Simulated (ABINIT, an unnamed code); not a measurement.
Two runs on KBr (Pm-3m).

The structure is cubic, space group Pm-3m (No. 221). Conventional cell: a = 4.043 Å, b = 4.043 Å, c = 4.043 Å, α = 90.00°, β = 90.00°, γ = 90.00°. K has 8 Br at 3.50 Å nearest. Nearest to Br lie 8 K at 3.50 Å. Farther neighbours and most contacts between anions are not listed.

```
K Br
1.0
     4.04350    0.00000    0.00000
     0.00000    4.04350    0.00000
     0.00000    0.00000    4.04350
K Br
1 1
Direct
  0.00000 0.00000 0.00000
  0.50000 0.50000 0.50000
```

The cell and positions are those that the Materials Project relaxed with its own functionals (PBE, PBE+U or r2SCAN), kept fixed. This is not the form that KBr usually takes at ambient conditions.

The first (ABINIT, G0W0 on LDA, norm-conserving files, 2×2×2 mesh, 51 bands, screening to 114.3 eV, Godby-Needs plasmon pole) moved the gap on the mesh from 3.47 eV to 5.78 eV.

**Question.** What gap does the second give (ABINIT, G0W0 on LDA, norm-conserving files, 2×2×2 mesh, 51 bands, screening to 114.3 eV, Engel-Farid plasmon pole)?

5.79 eV, that is +0.003 eV from the first. These two treatments agree here; that need not hold for other pole counts or grids.

In the G0W0 run levels were corrected at 2 k points alone, so a gap called «on the mesh» is the least over those, and an edge elsewhere would be missed.

The 2×2×2 mesh is coarse for this cell, which bears on the long-range parts of exchange and screening.

Measured cost of this study's runs, whether or not they are used above (ABINIT, LDA, KBr, 2 atoms, cutoff 32 Ha), all on 1 thread of Arm Neoverse V1, shared host:

| run | k-mesh | bands | screening cutoff | frequencies | runs | wall time |
| --- | --- | --- | --- | --- | --- | --- |
| SCF | 6×6×6 | – | – | – | 1 | 24 s |
| states at fixed density | 2×2×2 | 125 | – | – | 1 | 61 s |
| screening | 2×2×2 | 51 | 4.2 Ha | plasmon pole | 1 | 5.7 s |
| G0W0 self-energy | 2×2×2 | 51 | 4.2 Ha | plasmon pole | 2 | 4 to 7 s each |

Each time is that of one step. Some steps read the files of earlier runs, which need not all be listed here.

[Paths, hosts, dates, memory and timing lines, banners, echoed tables and standing remarks are left out of the program output.]

[Logs are printed without paths, hosts, clocks, repeated set-up lines and the standing remarks that a program may print on its own settings, such as how far it seeks lower states.]

[Runs of the session that timed out or met a known fault of the program may be left out.]

[Hosts, paths, dates, database ids (printed as entryN), source tags and the programs' standing remarks are cut or masked in the printed files.]

[G0W0 gaps are taken among the corrected bands and points alone; a level outside them can change the order at an edge.]

[Where the unnamed code stands beside ABINIT at settings called matched, ABINIT's density can come from a denser mesh and the files from another edition; pairs whose starting gaps differed by over 0.03 eV were left out, so agreement reads better than it is.]
